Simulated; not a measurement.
# Br_i (9-fold void) in SrBr2 (Pnma), charge +1

Wanted: the geometry of Br_i (9-fold void) at charge +1 in SrBr2 (Pnma), and the states that it brings. We take a cell of 72 host atoms with 1 Br put in.

Calculated with an electronic-structure code; plane-wave PAW DFT, PBEsol; relaxation and single points of a defect supercell at fixed charge in a uniform background.

## (1) The starting structure

The cell holds 73 atoms: 24 Sr and 49 Br. Cell: a = 11.228 Å, b = 14.057 Å, c = 15.403 Å, α = 90.0°, β = 90.0°, γ = 90.0°. It derives from SrBr2 (space group Pnma). Nearest the centre at fractional (0.345, 0.750, 0.435): Br73 at 0.00 Å, Br48 at 3.05 Å, Br72 at 3.05 Å, Sr26 at 3.07 Å, Sr50 at 3.07 Å, Br29 at 3.09 Å, Br53 at 3.09 Å, Br57 at 3.14 Å. The cell carries charge +1.

The host's dielectric constants go in as inputs: (3.26, 3.26, 3.29) for the electrons alone, (6.43, 6.55, 6.35) with the ions, from a response run on this crystal (DFPT, PBEsol) at that run's own cell.

The cell's shortest repeat is 11.2 Å.

Spin is on, and the cell's moment is fixed at 2 μB.

## (2) Relaxation, PBEsol

Random displacements of about 0.05 Å break the site symmetry at the start, so that the relaxation can reach a distorted minimum if there is one. Forces are taken at one point at (¼, ¼, ¼). The cell holds 1 electron fewer than the neutral one, with a uniform background that keeps it neutral on the whole. The moment is locked at 2 μB to get this spin state; other moments, where tried, are runs of their own.

Input file qp1_M2.relax/input.yaml:

```yaml
crystal:
  lattice:
    - [11.2283681, 0.0, 0.0]
    - [0.0, 14.05668842, 0.0]
    - [0.0, 0.0, 15.40337918]
  atoms:
    - { symbol: Sr, position: [0.83182333, 0.08333333, 0.06814248] }
    - { symbol: Sr, position: [0.16817667, 0.25, 0.43185752] }
    - { symbol: Sr, position: [0.33182333, 0.08333333, 0.18185752] }
    - { symbol: Sr, position: [0.66817667, 0.25, 0.31814248] }
    - { symbol: Br, position: [0.39045606, 0.25, 0.3088114] }
    - { symbol: Br, position: [0.60954394, 0.08333333, 0.1911886] }
    - { symbol: Br, position: [0.12491414, 0.08333333, 0.3099641] }
    - { symbol: Br, position: [0.10954394, 0.08333333, 0.0588114] }
    - { symbol: Br, position: [0.62491414, 0.08333333, 0.4400359] }
    - { symbol: Br, position: [0.87508586, 0.25, 0.1900359] }
    - { symbol: Br, position: [0.89045606, 0.25, 0.4411886] }
    - { symbol: Br, position: [0.37508586, 0.25, 0.0599641] }
    - { symbol: Sr, position: [0.83182333, 0.08333333, 0.56814248] }
    - { symbol: Sr, position: [0.16817667, 0.25, 0.93185752] }
    - { symbol: Sr, position: [0.33182333, 0.08333333, 0.68185752] }
    - { symbol: Sr, position: [0.66817667, 0.25, 0.81814248] }
    - { symbol: Br, position: [0.39045606, 0.25, 0.8088114] }
    - { symbol: Br, position: [0.60954394, 0.08333333, 0.6911886] }
    - { symbol: Br, position: [0.12491414, 0.08333333, 0.8099641] }
    - { symbol: Br, position: [0.10954394, 0.08333333, 0.5588114] }
    - { symbol: Br, position: [0.62491414, 0.08333333, 0.9400359] }
    - { symbol: Br, position: [0.87508586, 0.25, 0.6900359] }
    - { symbol: Br, position: [0.89045606, 0.25, 0.9411886] }
    - { symbol: Br, position: [0.37508586, 0.25, 0.5599641] }
    - { symbol: Sr, position: [0.83182333, 0.41666667, 0.06814248] }
    - { symbol: Sr, position: [0.16817667, 0.58333333, 0.43185752] }
    - { symbol: Sr, position: [0.33182333, 0.41666667, 0.18185752] }
    - { symbol: Sr, position: [0.66817667, 0.58333333, 0.31814248] }
    - { symbol: Br, position: [0.39045606, 0.58333333, 0.3088114] }
    - { symbol: Br, position: [0.60954394, 0.41666667, 0.1911886] }
    - { symbol: Br, position: [0.12491414, 0.41666667, 0.3099641] }
    - { symbol: Br, position: [0.10954394, 0.41666667, 0.0588114] }
    - { symbol: Br, position: [0.62491414, 0.41666667, 0.4400359] }
    - { symbol: Br, position: [0.87508586, 0.58333333, 0.1900359] }
    - { symbol: Br, position: [0.89045606, 0.58333333, 0.4411886] }
    - { symbol: Br, position: [0.37508586, 0.58333333, 0.0599641] }
    - { symbol: Sr, position: [0.83182333, 0.41666667, 0.56814248] }
    - { symbol: Sr, position: [0.16817667, 0.58333333, 0.93185752] }
    - { symbol: Sr, position: [0.33182333, 0.41666667, 0.68185752] }
    - { symbol: Sr, position: [0.66817667, 0.58333333, 0.81814248] }
    - { symbol: Br, position: [0.39045606, 0.58333333, 0.8088114] }
    - { symbol: Br, position: [0.60954394, 0.41666667, 0.6911886] }
    - { symbol: Br, position: [0.12491414, 0.41666667, 0.8099641] }
    - { symbol: Br, position: [0.10954394, 0.41666667, 0.5588114] }
    - { symbol: Br, position: [0.62491414, 0.41666667, 0.9400359] }
    - { symbol: Br, position: [0.87508586, 0.58333333, 0.6900359] }
    - { symbol: Br, position: [0.89045606, 0.58333333, 0.9411886] }
    - { symbol: Br, position: [0.37508586, 0.58333333, 0.5599641] }
    - { symbol: Sr, position: [0.83182333, 0.75, 0.06814248] }
    - { symbol: Sr, position: [0.16817667, 0.91666667, 0.43185752] }
    - { symbol: Sr, position: [0.33182333, 0.75, 0.18185752] }
    - { symbol: Sr, position: [0.66817667, 0.91666667, 0.31814248] }
    - { symbol: Br, position: [0.39045606, 0.91666667, 0.3088114] }
    - { symbol: Br, position: [0.60954394, 0.75, 0.1911886] }
    - { symbol: Br, position: [0.12491414, 0.75, 0.3099641] }
    - { symbol: Br, position: [0.10954394, 0.75, 0.0588114] }
    - { symbol: Br, position: [0.62491414, 0.75, 0.4400359] }
    - { symbol: Br, position: [0.87508586, 0.91666667, 0.1900359] }
    - { symbol: Br, position: [0.89045606, 0.91666667, 0.4411886] }
    - { symbol: Br, position: [0.37508586, 0.91666667, 0.0599641] }
    - { symbol: Sr, position: [0.83182333, 0.75, 0.56814248] }
    - { symbol: Sr, position: [0.16817667, 0.91666667, 0.93185752] }
    - { symbol: Sr, position: [0.33182333, 0.75, 0.68185752] }
    - { symbol: Sr, position: [0.66817667, 0.91666667, 0.81814248] }
    - { symbol: Br, position: [0.39045606, 0.91666667, 0.8088114] }
    - { symbol: Br, position: [0.60954394, 0.75, 0.6911886] }
    - { symbol: Br, position: [0.12491414, 0.75, 0.8099641] }
    - { symbol: Br, position: [0.10954394, 0.75, 0.5588114] }
    - { symbol: Br, position: [0.62491414, 0.75, 0.9400359] }
    - { symbol: Br, position: [0.87508586, 0.91666667, 0.6900359] }
    - { symbol: Br, position: [0.89045606, 0.91666667, 0.9411886] }
    - { symbol: Br, position: [0.37508586, 0.91666667, 0.5599641] }
    - { symbol: Br, position: [0.345408, 0.75, 0.435456] }
  host:
    repeats: [1, 3, 2]
    atoms:
      - { symbol: Sr, position: [0.83182333, 0.25, 0.13628497] }
      - { symbol: Sr, position: [0.16817667, 0.75, 0.86371503] }
      # ... 10 more atoms of the perfect host
total_charge: 1
basis:
  ecutwfc: 420
  xc_grid: 2
hamiltonian:
  xc: pbesol
  pseudopotentials: { kind: paw, paw: { folder: soft_1 }, xc_functional: pbe }
kpoints:
  mp_grid: { grid: [1, 1, 1], shift: [0.25, 0.25, 0.25] }
magnetization:
  spin_polarized: true
  initial_magnetization: 2
  spin_locking: { lock_magnetization: hard }
scf:
  occupations: { method: fixed }
  max_iter: 60
output:
  forces: true
  charged_corrections:
    epsilon: [3.26, 3.26, 3.29]
    static_epsilon: [6.43, 6.55, 6.35]
    defect_position: [0.345408, 0.75, 0.435456]
relax:
  f_tol: 0.02
  max_steps: 80
  random_displacement: { amplitude: 0.05, seed: 43 }
checkpoint:
  write: "../qp1_M2.relax.run"
  compress: false
  write_wavefunctions: true
  write_every: 100000
```

Command:

```bash
$ dft run input.yaml --threads 4 --pin off --max-ram 15073MiB --backend cpu --events-out ev --progress --plain --runs-dir out
```

Numbers of over 12 decimals in the logs are rounded to 6 here.

The program printed:

```text
[... repeated set-up lines and file paths are left out, and long positions are rounded to six places ...]
Engine: dft, x86_64-unknown-linux-gnu
Pseudopotentials: kind: paw
Pseudopotential: Sr, paw, valence charge 10, recommended cutoff 420 eV (normal), soft_1/Sr.paw
Pseudopotential: Br, paw, valence charge 7, recommended cutoff 420 eV (normal), soft_1/Br.paw
Functional definition: PBEsol
  exchange = pbesol_x
  correlation = pbesol_c
Crystal: 73 atoms, lattice volume = 2431.172 Å³
Basis set: ecut = 420 eV, 47533 PW (Γ), exchange–correlation on 160×192×216 points (8 copies of the dense FFT grid, shifted against one another)
Bands: 365, of which v1, the nominal top of the filled ones, is band 291 counted from 1 (290 counted from 0)
Symmetry: 1 space group operations
k-points: 1
Non-local potential: Sr, projectors of the file, l = 0: 3, l = 1: 2, l = 2: 2
Non-local potential: Br, projectors of the file, l = 0: 2, l = 1: 2, l = 2: 2
PAW form: soft (Blöchl's): semilocal exchange-correlation on the pseudo side does not see the compensation charge
PAW frozen core: Sr, regenerated for the run's functional, and the local potential with it (the file was generated under x = pbe(κ = 0.804, μ = 0.219515), c = pbe(β = 0.066725))
PAW frozen core: Br, regenerated for the run's functional, and the local potential with it (the file was generated under x = pbe(κ = 0.804, μ = 0.219515), c = pbe(β = 0.066725))
PAW one-centre angular grid: Sr, 110 points (default); XC on 64 Gauss nodes
PAW one-centre angular grid: Br, 110 points (default); XC on 64 Gauss nodes
Initial density: superposition of atomic densities (chi_scale 0.1, normalization cell, long waves kept (reshape's long-wave potential 0.21 eV rms))
Starting moments: Σ|m| = 2 μB on 73 of 73 sites
Initial wavefunctions: pseudopotential atomic-orbital guess
Functional: x = pbesol(κ = 0.804, μ = 0.123457), c = pbesol(β = 0.046)
SCF iter   1: F=—  HF=-218094.703382 eV  |F-HF|=—  |Δ(HF+E_count)|=         —  Δρ=2.13e-2 (↑1.92e-2 ↓2.13e-2)  dr2=1.09e2  dr2_m=3.20e-1  M=2.000 μB ∫|m|=2.066 μB  β_m=0.30  ethr=3.10e-3  ⟨swp⟩=11.0  Hψ=3798  notcnv=0  defer=136
preconditioner: auto → Resta (q_TF=auto, 2.150 Å⁻¹)  ε∞=5.1  [insulator: Δε(μ)=0.175 eV  Ē_g=6.392 eV  n_scr=408 (ndim 8)  ℏωp=12.9 eV  f_vac=0.012  ε∞_Penn≈5.1]
spin=Collinear: Resta preconditioning applied to the charge; magnetization (m = ρ↑ − ρ↓) channel mixes plain (no charge-response kernel on spin).
SCF iter   2: F=—  HF=-218073.630172 eV  |F-HF|=—  |Δ(HF+E_count)|=    2.11e1  Δρ=1.36e-2 (↑1.21e-2 ↓1.36e-2)  dr2=4.61e1  dr2_m=1.53e-1  M=2.000 μB ∫|m|=2.282 μB  β_m=0.56  ethr=3.10e-3  ⟨swp⟩=4.5  Hψ=1272  notcnv=0  defer=141
SCF iter   3: F=—  HF=-218057.465174 eV  |F-HF|=—  |Δ(HF+E_count)|=    1.62e1  Δρ=5.53e-3 (↑3.29e-3 ↓5.53e-3)  dr2=3.15e0  dr2_m=1.09e-1  M=2.000 μB ∫|m|=2.273 μB  β_m=0.71  ethr=3.10e-3  ⟨swp⟩=5.5  Hψ=1406  notcnv=0  defer=142
SCF iter   4: F=—  HF=-218057.034006 eV  |F-HF|=—  |Δ(HF+E_count)|=   4.31e-1  Δρ=4.24e-3 (↑1.54e-3 ↓4.24e-3)  dr2=1.14e0  dr2_m=7.69e-2  M=2.000 μB ∫|m|=2.124 μB  β_m=0.67  ethr=5.41e-4  ⟨swp⟩=4.5  Hψ=1215  notcnv=0  defer=143
SCF iter   5: F=—  HF=-218057.000532 eV  |F-HF|=—  |Δ(HF+E_count)|=   3.35e-2  Δρ=1.96e-3 (↑7.55e-4 ↓1.96e-3)  dr2=2.79e-1  dr2_m=1.79e-2  M=2.000 μB ∫|m|=2.105 μB  β_m=0.62  ethr=1.96e-4  ⟨swp⟩=3.5  Hψ=1065  notcnv=0  defer=144
SCF iter   6: F=—  HF=-218057.004685 eV  |F-HF|=—  |Δ(HF+E_count)|=   4.15e-3  Δρ=1.37e-3 (↑3.92e-4 ↓1.37e-3)  dr2=7.34e-2  dr2_m=9.68e-3  M=2.000 μB ∫|m|=2.096 μB  β_m=0.81  ethr=4.79e-5  ⟨swp⟩=3.0  Hψ=1104  notcnv=0  defer=144
SCF iter   7: F=—  HF=-218057.071912 eV  |F-HF|=—  |Δ(HF+E_count)|=   6.72e-2  Δρ=3.90e-3 (↑1.97e-4 ↓3.90e-3)  dr2=6.28e-1  dr2_m=8.24e-2  M=2.000 μB ∫|m|=2.106 μB  β_m=0.56  ethr=1.26e-5  ⟨swp⟩=5.5  Hψ=1386  notcnv=0  defer=144  recentre
SCF iter   8: F=—  HF=-218057.027324 eV  |F-HF|=—  |Δ(HF+E_count)|=   4.46e-2  Δρ=9.32e-4 (↑2.05e-4 ↓9.32e-4)  dr2=3.92e-2  dr2_m=4.60e-3  M=2.000 μB ∫|m|=2.096 μB  β_m=0.58  ethr=1.26e-5  ⟨swp⟩=4.5  Hψ=1215  notcnv=0  defer=144
SCF iter   9: F=—  HF=-218057.041755 eV  |F-HF|=—  |Δ(HF+E_count)|=   1.44e-2  Δρ=2.94e-3 (↑6.78e-5 ↓2.94e-3)  dr2=3.33e-1  dr2_m=4.79e-2  M=2.000 μB ∫|m|=2.099 μB  β_m=0.79  ethr=6.73e-6  ⟨swp⟩=3.0  Hψ=1103  notcnv=0  defer=144  recentre
SCF iter  10: F=—  HF=-218057.041851 eV  |F-HF|=—  |Δ(HF+E_count)|=   9.65e-5  Δρ=9.39e-4 (↑5.85e-5 ↓9.39e-4)  dr2=3.39e-2  dr2_m=4.85e-3  M=2.000 μB ∫|m|=2.097 μB  β_m=0.66  ethr=6.73e-6  ⟨swp⟩=2.5  Hψ=866  notcnv=0  defer=144
SCF iter  11: F=—  HF=-218057.044239 eV  |F-HF|=—  |Δ(HF+E_count)|=   2.39e-3  Δρ=9.81e-4 (↑2.02e-5 ↓9.81e-4)  dr2=3.57e-2  dr2_m=5.32e-3  M=2.000 μB ∫|m|=2.098 μB  β_m=0.83  ethr=5.83e-6  ⟨swp⟩=2.0  Hψ=597  notcnv=0  defer=144
SCF iter  12: F=—  HF=-218057.043820 eV  |F-HF|=—  |Δ(HF+E_count)|=   4.19e-4  Δρ=8.63e-4 (↑9.17e-6 ↓8.63e-4)  dr2=3.12e-2  dr2_m=4.14e-3  M=2.000 μB ∫|m|=2.098 μB  β_m=0.91  ethr=5.83e-6  ⟨swp⟩=1.5  Hψ=594  notcnv=0  defer=144
SCF iter  13: F=—  HF=-218057.043022 eV  |F-HF|=—  |Δ(HF+E_count)|=   7.98e-4  Δρ=7.09e-4 (↑6.55e-6 ↓7.09e-4)  dr2=2.01e-2  dr2_m=2.80e-3  M=2.000 μB ∫|m|=2.097 μB  β_m=0.96  ethr=5.37e-6  ⟨swp⟩=1.0  Hψ=593  notcnv=0  defer=144
SCF iter  14: F=—  HF=-218057.042622 eV  |F-HF|=—  |Δ(HF+E_count)|=   4.00e-4  Δρ=5.29e-4 (↑4.12e-6 ↓5.29e-4)  dr2=1.23e-2  dr2_m=1.56e-3  M=2.000 μB ∫|m|=2.095 μB  β_m=0.91  ethr=3.46e-6  ⟨swp⟩=1.0  Hψ=593  notcnv=0  defer=144
SCF iter  15: F=-218056.781537 eV  HF=-218057.044896 eV  |F-HF|=2.63e-1  |Δ(HF+E_count)|=   2.27e-3  Δρ=2.98e-3 (↑8.86e-6 ↓2.98e-3)  dr2=3.83e-1  dr2_m=4.95e-2  M=2.000 μB ∫|m|=2.102 μB  β_m=0.99  ethr=2.12e-6  ⟨swp⟩=1.5  Hψ=645  notcnv=0  defer=144  recentre
SCF iter  16: F=-218057.033448 eV  HF=-218057.042988 eV  |F-HF|=9.54e-3  |Δ(HF+E_count)|=   1.91e-3  Δρ=5.66e-4 (↑3.59e-6 ↓5.66e-4)  dr2=1.39e-2  dr2_m=1.80e-3  M=2.000 μB ∫|m|=2.095 μB  β_m=0.99  ethr=2.12e-6  ⟨swp⟩=1.5  Hψ=717  notcnv=0  defer=144
SCF iter  17: F=-218057.037695 eV  HF=-218057.042869 eV  |F-HF|=5.17e-3  |Δ(HF+E_count)|=   1.19e-4  Δρ=4.23e-4 (↑1.59e-6 ↓4.23e-4)  dr2=7.60e-3  dr2_m=9.98e-4  M=2.000 μB ∫|m|=2.094 μB  β_m=0.71  ethr=2.12e-6  ⟨swp⟩=1.0  Hψ=593  notcnv=0  defer=144
SCF iter  18: F=-218057.042476 eV  HF=-218057.042763 eV  |F-HF|=2.87e-4  |Δ(HF+E_count)|=   1.06e-4  Δρ=1.13e-4 (↑1.62e-6 ↓1.13e-4)  dr2=4.65e-4  dr2_m=7.03e-5  M=2.000 μB ∫|m|=2.092 μB  β_m=0.69  ethr=1.31e-6  ⟨swp⟩=1.0  Hψ=730  notcnv=0  defer=144
[...]
relax step   6: F+E_penalty+E_count = -218057.67563534 eV  Δ(F+E_penalty+E_count) = -2.838e-2 eV  max|allowed force component| = 6.237e-2 eV/Å  Δτ_max = 0.1131 Å  (7 SCF iters, dr2 threshold 1.14e-5 eV, accepted)
relax step   7: F+E_penalty+E_count = -218057.67462576 eV  Δ(F+E_penalty+E_count) = +1.010e-3 eV  max|allowed force component| = 1.108e-1 eV/Å  Δτ_max = 0.0992 Å  (8 SCF iters, dr2 threshold 4.81e-7 eV, rejected (line search))
relax step   8: F+E_penalty+E_count = -218057.68199907 eV  Δ(F+E_penalty+E_count) = -6.364e-3 eV  max|allowed force component| = 2.345e-2 eV/Å  Δτ_max = 0.0474 Å  (8 SCF iters, accepted)
relax step   9: F+E_penalty+E_count = -218057.68236127 eV  Δ(F+E_penalty+E_count) = -3.622e-4 eV  max|allowed force component| = 2.531e-2 eV/Å  Δτ_max = 0.0169 Å  (7 SCF iters, accepted)
SCF iter   1: F=—  HF=-218057.682536 eV  |F-HF|=—  |Δ(HF+E_count)|=         —  Δρ=1.36e-4 (↑8.46e-5 ↓1.36e-4)  dr2=1.71e-3  dr2_m=9.01e-5  M=2.000 μB ∫|m|=2.105 μB  β_m=0.30  ethr=2.48e-6  ⟨swp⟩=5.5  Hψ=1460  notcnv=0  defer=144
SCF iter   2: F=—  HF=-218057.682281 eV  |F-HF|=—  |Δ(HF+E_count)|=   2.55e-4  Δρ=8.39e-5 (↑5.82e-5 ↓8.39e-5)  dr2=4.89e-4  dr2_m=3.83e-5  M=2.000 μB ∫|m|=2.105 μB  β_m=0.47  ethr=2.94e-7  ⟨swp⟩=2.0  Hψ=1193  notcnv=0  defer=144
SCF iter   3: F=—  HF=-218057.682192 eV  |F-HF|=—  |Δ(HF+E_count)|=   8.85e-5  Δρ=2.84e-5 (↑2.02e-5 ↓2.84e-5)  dr2=3.59e-5  dr2_m=5.38e-6  M=2.000 μB ∫|m|=2.105 μB  β_m=0.55  ethr=8.41e-8  ⟨swp⟩=2.5  Hψ=1289  notcnv=0  defer=144
SCF iter   4: F=—  HF=-218057.682592 eV  |F-HF|=—  |Δ(HF+E_count)|=   4.00e-4  Δρ=7.54e-6 (↑6.67e-6 ↓7.54e-6)  dr2=2.72e-6  dr2_m=3.72e-7  M=2.000 μB ∫|m|=2.105 μB  β_m=0.68  ethr=6.17e-9  ⟨swp⟩=2.0  Hψ=1134  notcnv=0  defer=139
SCF iter   5: F=—  HF=-218057.682593 eV  |F-HF|=—  |Δ(HF+E_count)|=   1.38e-6  Δρ=2.37e-6 (↑1.39e-6 ↓2.37e-6)  dr2=5.35e-7  dr2_m=2.91e-8  M=2.000 μB ∫|m|=2.105 μB  β_m=0.64  ethr=4.68e-10  ⟨swp⟩=2.0  Hψ=1178  notcnv=0  defer=139
iter 6 did not close the SCF: its close was put off for a magnetic moment that had not settled (scf_convergence_deferred on its scf_iter line)
SCF iter   6: F=-218057.682593 eV  HF=-218057.682593 eV  |F-HF|=3.55e-8  |Δ(HF+E_count)|=   3.92e-8  Δρ=7.34e-7 (↑6.55e-7 ↓7.34e-7)  dr2=4.47e-8  dr2_m=1.67e-9  M=2.000 μB ∫|m|=2.105 μB  β_m=0.81  ethr=1.72e-11  ⟨swp⟩=2.5  Hψ=2402  notcnv=0
SCF iter   7: F=-218057.682593 eV  HF=-218057.682593 eV  |F-HF|=1.19e-9  |Δ(HF+E_count)|=   4.45e-8  Δρ=1.87e-7 (↑1.36e-7 ↓1.87e-7)  dr2=5.36e-9  dr2_m=8.38e-11  M=2.000 μB ∫|m|=2.105 μB  ethr=7.68e-12  ⟨swp⟩=1.0  Hψ=1891  notcnv=0
SCF 10 converged in 7 iterations: F = -218057.682593 eV  dr2 = 5.36e-9
relax step  10: F+E_penalty+E_count = -218057.68259308 eV  Δ(F+E_penalty+E_count) = -2.318e-4 eV  max|allowed force component| = 1.245e-2 eV/Å  Δτ_max = 0.0097 Å  (7 SCF iters, accepted)
NSCF: frozen V_eff on 1 k-points
the band table was solved once a step of the walk had ended and its energy, with any forces and stress, was formed, with the checks that follow a solve (3850 applications of the Hamiltonian). They found nothing against the state; [...]
SCF converged after 7 iterations
Stability checked in part: among states of this total moment the steps that led to this state did not find it unstable. No probe was made; neither looks for a lower state of another moment (fixed_total_moment; see scf.lower_state_search)
Magnetization: 2.0000 μB (292.0000 up, 290.0000 down)
Absolute magnetization: 2.0804 μB (∫|ρ↑−ρ↓|, with the PAW one-centre terms)
Spin contamination: 0.0021 ħ² per cell (⟨S²⟩ above its minimum at these occupations)
Per-site moments (μB) at R_I (Å): [(0.000174966, 1.258296), (-8.096116557807843e-6, 1.253355), (0.000383015, 1.233875), [... 70 left out ...]
Free energy (F): -218057.682593 eV
Harris-Foulkes:  -218057.682593 eV  (|F-HF|=1.19e-9)
Internal energy: -218057.682593 eV  (E = F + TS)
E sigma→0 (E₀):  -218057.682593 eV
Fermi energy:    2.989494 (↑ 2.989494, ↓ 2.951369) eV
--- Per-component energies (eV) ---
  E_band       = -3687.457963
  E_kinetic    = 12057.822110
  E_local      = -28632.158421  (includes V_loc(G=0)·N_el)
  E_nonlocal   = 8165.162876
  E_hartree    = 7559.541021
  E_xc         = -13739.685247
  E_vxc        = -9096.009614  (∫ρ·V_xc dr)
  E_paw        = -174541.628574  (= ΣΔE_a)
  E_vpaw       = -1301.356669  (= ΣTr[D̂ρ^β])
  E_aug_tail   = -0.000402  (compensation charges beyond the density's cutoff)
  E_ewald      = -28934.481582
  E_core_change = 7.745625  (= ΣΔE_core)
  E_smearing   = -0.000000  (= −TS)
  E_closure    = 0.000000  (closes the sum)
  E_deformation_potential = 10.900556  (in the stress; not in F)
  Σ components = -218057.682593   (vs F -218057.682593, Δ=0.00e0)
--- Forces (eV/Å), atoms counted from 1 ---
  atom   1  Sr     0.00146002    -0.00004958    -0.00298068
  atom   2  Sr     0.00136141    -0.00157698     0.00432961
  [... 23 atoms left out ...]
  atom  26  Sr    -0.00522348    -0.00520203    -0.00219433
  [... 2 atoms left out ...]
  atom  29  Br    -0.00114446     0.00143551     0.00083992
  [... 18 atoms left out ...]
  atom  48  Br     0.00343002     0.00024757    -0.00273498
  [... 1 atom left out ...]
  atom  50  Sr     0.00190572    -0.00200548     0.00290911
  [... 2 atoms left out ...]
  atom  53  Br     0.00453484    -0.00410597     0.00343662
  [... 1 atom left out ...]
  atom  55  Br    -0.00398012    -0.00230360    -0.00240859
  [... 1 atom left out ...]
  atom  57  Br    -0.00270039    -0.00100664     0.00062818
  [... 10 atoms left out ...]
  atom  68  Br     0.00058854    -0.00239638     0.00016508
  [... 3 atoms left out ...]
  atom  72  Br     0.00190637     0.00242119     0.00362778
  atom  73  Br     0.00027211     0.00626880    -0.00367837
  max |Σ_I F_I| component: 2.54e-5 eV/Å
--- Charged-cell corrections in eV (Makov–Payne, q = +1.000 e, ε = [6.430, 6.550, 6.350]) ---
  F (periodic)     = -218057.682593  (uncorrected; the corrections below are reported, never added to it)
  E_corr1          = +0.229233  (monopole, q²α_M/2ε̄L, of the cell on which ε is isotropic)
  F Makov-Payne    = -218057.453360  (F + E_corr1; no measured alignment; for a localised charge, not one spread in a band: unchecked)
  no potential alignment in this run, which stands beside a crystal: run the host's input off dft write-host-input, and read the two finished runs by dft place-levels (neither reads a slab, a wire or a sheet, whose cell leaves a vacuum)
--- Band table (eV) ---
  k-point 0 ↑: bands = ["-30.3971", "-30.3886", "-30.3077", "-30.2951", [... 357 left out ...] "9.6413", "9.6645", "9.6695", "9.6903"]
  k-point 0 ↓: bands = ["-30.3962", "-30.3889", "-30.3073", "-30.2953", [... 357 left out ...] "9.6483", "9.6708", "9.6749", "9.6960"]
--- Relaxed structure (10 steps of the walk, 9 accepted, 0 SCFs on fresh bases) ---
  F+E_penalty+E_count = -218057.68259308 eV   max|allowed force component| = 1.245e-2 eV/Å
  atoms:
    - { symbol: Sr, position: [0.830425, 0.085519, 0.067654] }
    - { symbol: Sr, position: [0.166425, 0.250705, 0.430607] }
    [... 23 atoms left out ...]
    - { symbol: Sr, position: [0.169179, 0.579675, 0.442784] }
    [... 2 atoms left out ...]
    - { symbol: Br, position: [0.399346, 0.579938, 0.307386] }
    [... 18 atoms left out ...]
    - { symbol: Br, position: [0.377114, 0.570457, 0.569628] }
    [... 1 atom left out ...]
    - { symbol: Sr, position: [0.162845, 0.921700, 0.426384] }
    [... 2 atoms left out ...]
    - { symbol: Br, position: [0.388118, 0.935595, 0.298287] }
    [... 1 atom left out ...]
    - { symbol: Br, position: [0.130902, 0.745128, 0.308223] }
    [... 1 atom left out ...]
    - { symbol: Br, position: [0.632433, 0.750254, 0.440862] }
    [... 10 atoms left out ...]
    - { symbol: Br, position: [0.109563, 0.753380, 0.561037] }
    [... 3 atoms left out ...]
    - { symbol: Br, position: [0.378095, 0.909272, 0.554040] }
    - { symbol: Br, position: [0.364385, 0.745125, 0.419529] }
```

Elapsed: 12 min, on 4 threads of Intel Xeon Platinum 8259CL at 2.50GHz (Skylake/Cascade Lake), shared host; peak memory 8.2 GiB; 47 min of CPU time.

[end of part 1 of 2]

[Logs are printed without paths, hosts, clocks, repeated set-up lines and the standing remarks that a program may print on its own settings, such as how far it seeks lower states.]

[Hosts, paths, dates, database ids (printed as entryN), source tags and the programs' standing remarks are cut or masked in the printed files.]

[A defect's name tells the site on which it was built; relaxed atoms can leave that site.]

[For some hosts the program warned that the k-mesh of the response run may be too coarse for force constants and the static dielectric constant; such warnings are not shown here.]
